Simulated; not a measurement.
# Ga_Al (+1) in a 72-atom cell of AlN (P6_3mc), part 2 of 3

How does the lattice of AlN (P6_3mc) respond to Ga_Al at charge +1, and which states lie at the filling edge? The model is a cell of 72 host atoms with 1 Al taken out and 1 Ga put in.

Plane-wave PAW DFT, r2SCAN and HSE06; relaxation and single points of a defect supercell at fixed charge in a uniform background.

So far: The starting structure; Relaxation, r2SCAN.

## (3) Relaxing the atoms, HSE06

Level of this step: plane-wave PAW DFT, HSE06; relaxation of all atoms of a supercell at fixed charge in a uniform background; PAW set soft_1.

A change of functional changes the forces, most of all where a carrier localises, so the structure is relaxed again under HSE06.

qp1_M1.hrelax/input.yaml reads:

```yaml
crystal:
  checkpoint: "../qp1_M1.relax.run"
  host: checkpoint
total_charge: 1
basis:
  ecutwfc: 420
  xc_grid: 2
hamiltonian:
  xc: hse06
  pseudopotentials: { kind: paw, paw: { folder: soft_1 } }
kpoints:
  mp_grid: { grid: [1, 1, 1], shift: [0.25, 0.25, 0.25] }
magnetization:
  spin_polarized: true
  initial_magnetization: 1
  spin_locking: { lock_magnetization: hard }
scf:
  occupations: { method: fixed }
  max_iter: 60
output:
  forces: true
  charged_corrections:
    epsilon: [4.49, 4.49, 4.72]
    static_epsilon: [8.15, 8.15, 9.65]
    defect_position: [0.444444, 0.555556, 0.499602]
relax:
  f_tol: 0.03
  max_steps: 40
  escape_saddle: false
checkpoint:
  write: "../qp1_M1.hrelax.run"
  compress: false
  write_wavefunctions: true
  write_every: 100000
```

Command:

```sh
> dft run input.yaml --threads 8 --pin off --max-ram 18841MiB --backend cpu --events-out ev --progress --plain --runs-dir out
```

Numbers of over 12 decimals in the logs are rounded to 6 here.

Log:

```text
[...]
Warning: kpoints.mp_grid.shift: disabling space-group detection — at a shift other than 0 and half a step a hybrid functional's run that is held to the crystal's symmetry can end above its lowest state, and by default nothing tells of it, so the full k-mesh [...]
crystal.checkpoint: the structure is that of <dir>, a `relax` run, at its step 5: its result, under r2scan at a charge of 1 e; 72 atoms read, 0 with a starting moment; this deck's functional is hse06; no density is read with it (checkpoint.read); [...]
exact exchange: scf.exx.singularity resolves to wigner_seitz, which cuts the screened interaction at the faces of the exchange supercell's Wigner-Seitz cell, so that each pair interacts once, at the shortest of its separations (the periodic images that this [...]
[...]
davidson cushion auto → on  (no smearing: the cushion is to keep the highest requested band from converging to the state above it; pin scf.eigensolver.cushion to override)
Crystal: 72 atoms, lattice volume = 748.907 Å³
Basis set: ecut = 420 eV, 14685 PW (Γ), exchange–correlation on 128×128×144 points (8 copies of the dense FFT grid, shifted against one another)
Bands: 221, of which v1, the nominal top of the filled ones, is band 149 counted from 1 (148 counted from 0)
Symmetry: 1 space group operations
k-points: 1
[...]
Starting moments: Σ|m| = 1 μB on 72 of 72 sites
[...]
SCF iter  17: F=-36524.627366 eV  HF=-36524.627366 eV  |F-HF|=2.09e-8  |Δ(HF+E_count)|=   1.19e-8  Δρ=1.09e-6 (↑1.09e-6 ↓1.09e-6)  dr2=3.11e-8  dr2_m=3.44e-9  M=1.000 μB ∫|m|=1.113 μB  ethr=6.18e-11  ⟨swp⟩=3.0  Hψ=1100  notcnv=0
SCF 1 converged in 17 iterations: F = -36524.627366 eV  dr2 = 3.11e-8
[...]
Starting moments: Σ|m| = 1 μB on 72 of 72 sites; this step starts from the density that it was given
[...]
Exchange kernel: α = 0.2500, screened, ω = 0.2079 Å⁻¹, Wigner–Seitz truncation, v(0) = 858.6100 eV·Å³, q-mesh 1×1×1, nearest image of the exchange supercell L = 9.32 Å, pair-density grid 45×45×48, without the augmentation charges, whose exchange is taken in [...]
Frozen-core exchange: fock
[...]
SCF iter   6: F=-36540.981433 eV  HF=-36540.981437 eV  |F-HF|=4.28e-6  |Δ(HF+E_count)|=   6.47e-6  Δρ=6.77e-5 (↑6.77e-5 ↓5.64e-5)  dr2=1.86e-5  dr2_m=2.00e-5  M=1.000 μB ∫|m|=1.241 μB  ethr=3.19e-8  ⟨swp⟩=4.0  Hψ=1411  notcnv=0
SCF 2 stopped early in 6 iterations: F = -36540.981433 eV  dr2 = 1.86e-5
  Residual-converged pass: ⟨swp⟩=3.0  Hψ=1112  notcnv=0  max |occ|·‖R‖ = 5.2e-6 eV (tolerance 6.7e-6 eV)  dr2=1.88e-5  dr2_m=2.00e-5  dr2_onsite=4.98e-6  max |Δocc| = 0.0e0
hybrid outer 1: dexx = +1.139e-1 eV, tail = 1.47e-4 eV
SCF iter   1: F=—  HF=-36540.980714 eV  |F-HF|=—  |Δ(HF+E_count)|=         —  Δρ=4.70e-5 (↑2.42e-5 ↓4.70e-5)  dr2=1.39e-5  dr2_m=7.37e-6  M=1.000 μB ∫|m|=1.242 μB  β_m=0.30  ethr=2.48e-7  ⟨swp⟩=3.0  Hψ=1044  notcnv=0
[...]
SCF iter   6: F=-36540.980721 eV  HF=-36540.980721 eV  |F-HF|=3.17e-9  |Δ(HF+E_count)|=   1.21e-7  Δρ=1.39e-6 (↑1.19e-6 ↓1.39e-6)  dr2=1.83e-8  dr2_m=4.00e-9  M=1.000 μB ∫|m|=1.244 μB  ethr=1.73e-10  ⟨swp⟩=4.0  Hψ=1226  notcnv=0
SCF 3 converged in 6 iterations: F = -36540.980721 eV  dr2 = 1.83e-8
[...]
hybrid outer 2: dexx = +1.403e-5 eV, tail = 7.71e-8 eV, Δε = 5.68e-3 eV (about 2.00e-4 eV left of the loop's levels), ΔF = 9.12e-3 eV/Å (tail 9.97e-4)
WARN: the filled states extend beyond the cell (their overlap across the Brillouin zone is 0.062, against 0 in a metal and nearly 1 for localised states). With one k-point a hybrid's gap, moments and forces can then be wrong. [...]
this state was not tested for a lower state beside it, because the functional holds exact exchange (a hybrid, or Hartree-Fock), whose exchange loop this test does not read (fock_operator); [...]
relax step   1: F+E_penalty+E_count = -36540.98072111 eV  Δ(F+E_penalty+E_count) = +0.000e0 eV  max|allowed force component| = 1.328e-1 eV/Å  Δτ_max = 0.0000 Å  (29 SCF iters, accepted)
[...]
relax step   2: F+E_penalty+E_count = -36540.98309211 eV  Δ(F+E_penalty+E_count) = -2.371e-3 eV  max|allowed force component| = 1.292e-1 eV/Å  Δτ_max = 0.0035 Å  (10 SCF iters, dr2 threshold 1.10e-6 eV, accepted)
relax step   3: F+E_penalty+E_count = -36540.98728135 eV  Δ(F+E_penalty+E_count) = -4.189e-3 eV  max|allowed force component| = 8.818e-2 eV/Å  Δτ_max = 0.0131 Å  (19 SCF iters, dr2 threshold 1.04e-6 eV, accepted)
relax step   4: F+E_penalty+E_count = -36540.98829409 eV  Δ(F+E_penalty+E_count) = -1.013e-3 eV  max|allowed force component| = 3.060e-2 eV/Å  Δτ_max = 0.0094 Å  (15 SCF iters, dr2 threshold 3.62e-6 eV, accepted)
[...]
relax step   5: F+E_penalty+E_count = -36540.98863439 eV  Δ(F+E_penalty+E_count) = -3.403e-4 eV  max|allowed force component| = 7.750e-3 eV/Å  Δτ_max = 0.0026 Å  (11 SCF iters, accepted)
hybrid SCF converged: 2 outer / 11 inner (+0 warm-up), last move |dexx| = 1.59e-7 eV, tail = 1.67e-8 eV
Magnetization: 1.0000 μB (149.0000 up, 148.0000 down)
Absolute magnetization: 1.2421 μB (∫|ρ↑−ρ↓|, with the PAW one-centre terms)
[...]
Per-site moments (μB) at R_I (Å): [(1.088232285334422e-5, 0.777683), (-6.24781625765958e-5, 0.775520), (0.010226, 0.776001), [... 69 left out ...]
Free energy (F): -36540.988634 eV
[...]
Internal energy: -36540.988634 eV  (E = F + TS)
E sigma→0 (E₀):  -36540.988634 eV
Fermi energy:    6.073524 (↑ 6.043179, ↓ 6.073524) eV
[...]
--- Forces (eV/Å), atoms counted from 1 ---
  atom   1  Al     0.00026565    -0.00224916     0.00462302
  atom   2  Al     0.00061309    -0.00692084    -0.00285362
  [... 8 atoms left out ...]
  atom  11  N      0.00279930    -0.00066036    -0.00291563
  [... 1 atom left out ...]
  atom  13  Al    -0.00320092    -0.00192222    -0.00150368
  [... 20 atoms left out ...]
  atom  34  Ga    -0.00236879    -0.00269971    -0.00754521
  atom  35  N     -0.00150490    -0.00131552    -0.00591421
  atom  36  N     -0.00139419    -0.00111387    -0.00774806
  atom  37  Al     0.00265002     0.00057101     0.00151606
  [... 2 atoms left out ...]
  atom  40  N     -0.00096422    -0.00043949    -0.00026217
  atom  41  Al     0.00080542     0.00758048     0.00220597
  [... 1 atom left out ...]
  atom  43  N     -0.00136906    -0.00007895    -0.00547590
  [... 1 atom left out ...]
  atom  45  Al     0.00115152     0.00313589     0.00099066
  [... 27 atoms left out ...]
  max |Σ_I F_I| component: 1.41e-4 eV/Å
[...]
--- Band table (eV) ---
[...]
guard bands above this table: 21 of the run's 221 bands. The solve was not asked for them (output.publish_guard_bands: true or output.eigenvalues: true publishes all)
--- Relaxed structure (5 steps of the walk, 5 accepted, 0 SCFs on fresh bases) ---
  F+E_penalty+E_count = -36540.98863439 eV   max|allowed force component| = 7.750e-3 eV/Å
  atoms:
    - { symbol: Al, position: [0.221522, 0.110387, 0.249192] }
    - { symbol: Al, position: [0.109305, 0.219909, 0.499398] }
    [... 8 atoms left out ...]
    - { symbol: N, position: [0.216525, 0.441574, 0.439641] }
    [... 1 atom left out ...]
    - { symbol: Al, position: [0.218138, 0.442195, 0.749663] }
    [... 20 atoms left out ...]
    - { symbol: Ga, position: [0.443480, 0.555114, 0.496839] }
    - { symbol: N, position: [0.557537, 0.442029, 0.439981] }
    - { symbol: N, position: [0.444122, 0.555008, 0.190968] }
    - { symbol: Al, position: [0.556911, 0.442323, 0.749945] }
    [... 2 atoms left out ...]
    - { symbol: N, position: [0.444596, 0.555360, 0.697962] }
    - { symbol: Al, position: [0.555687, 0.778176, 0.247455] }
    [... 1 atom left out ...]
    - { symbol: N, position: [0.557835, 0.782970, 0.440019] }
    [... 1 atom left out ...]
    - { symbol: Al, position: [0.557129, 0.780940, 0.750377] }
    [... 27 atoms left out ...]
```

Elapsed: 15 min, on 8 threads of Arm Neoverse V2, shared host; peak memory 3.5 GiB; 1.8 h of CPU time.

Step by step:

| step | energy less that of the first step (eV) | largest force component (eV/Å) |
| --- | --- | --- |
| 1 | 0.0000 | 0.1328 |
| 2 | -0.0024 | 0.1292 |
| 3 | -0.0066 | 0.0882 |
| 4 | -0.0076 | 0.0306 |
| 5 | -0.0079 | 0.0077 |

The atoms that moved most (Å):

| atom | dx | dy | dz | length |
| --- | --- | --- | --- | --- |
| Ga34 | -0.002 | -0.001 | -0.024 | 0.024 |
| Al37 | 0.014 | -0.008 | -0.003 | 0.016 |
| N40 | 0.001 | 0.000 | 0.016 | 0.016 |
| Al13 | -0.013 | -0.007 | -0.004 | 0.016 |
| Al45 | 0.000 | 0.015 | -0.001 | 0.015 |
| N43 | -0.001 | -0.001 | 0.011 | 0.011 |
| N35 | -0.001 | 0.000 | 0.010 | 0.010 |
| Al42 | -0.006 | 0.003 | 0.001 | 0.007 |

The largest force component ends at 0.0078 eV/Å, within the tolerance of 0.03 eV/Å. The energy fell by 0.01 eV.

Neighbours of Ga34 at the end:

| atom | distance (Å) |
| --- | --- |
| N11 | 1.918 |
| N35 | 1.919 |
| N43 | 1.924 |
| N40 | 2.003 |
| N36 | 3.045 |
| Al9 | 3.065 |
| Al41 | 3.067 |
| Al33 | 3.068 |
| Al13 | 3.106 |
| Al37 | 3.112 |
| Al45 | 3.114 |
| Al10 | 3.118 |
| Al2 | 3.119 |
| Al42 | 3.121 |
| Al26 | 3.125 |
| Al58 | 3.125 |

[end of part 2 of 3]

[Logs are printed without paths, hosts, clocks, repeated set-up lines and the standing remarks that a program may print on its own settings, such as how far it seeks lower states.]

[Hosts, paths, dates, database ids (printed as entryN), source tags and the programs' standing remarks are cut or masked in the printed files.]

[A defect's name tells the site on which it was built; relaxed atoms can leave that site.]

[For some hosts the program warned that the k-mesh of the response run may be too coarse for force constants and the static dielectric constant; such warnings are not shown here.]
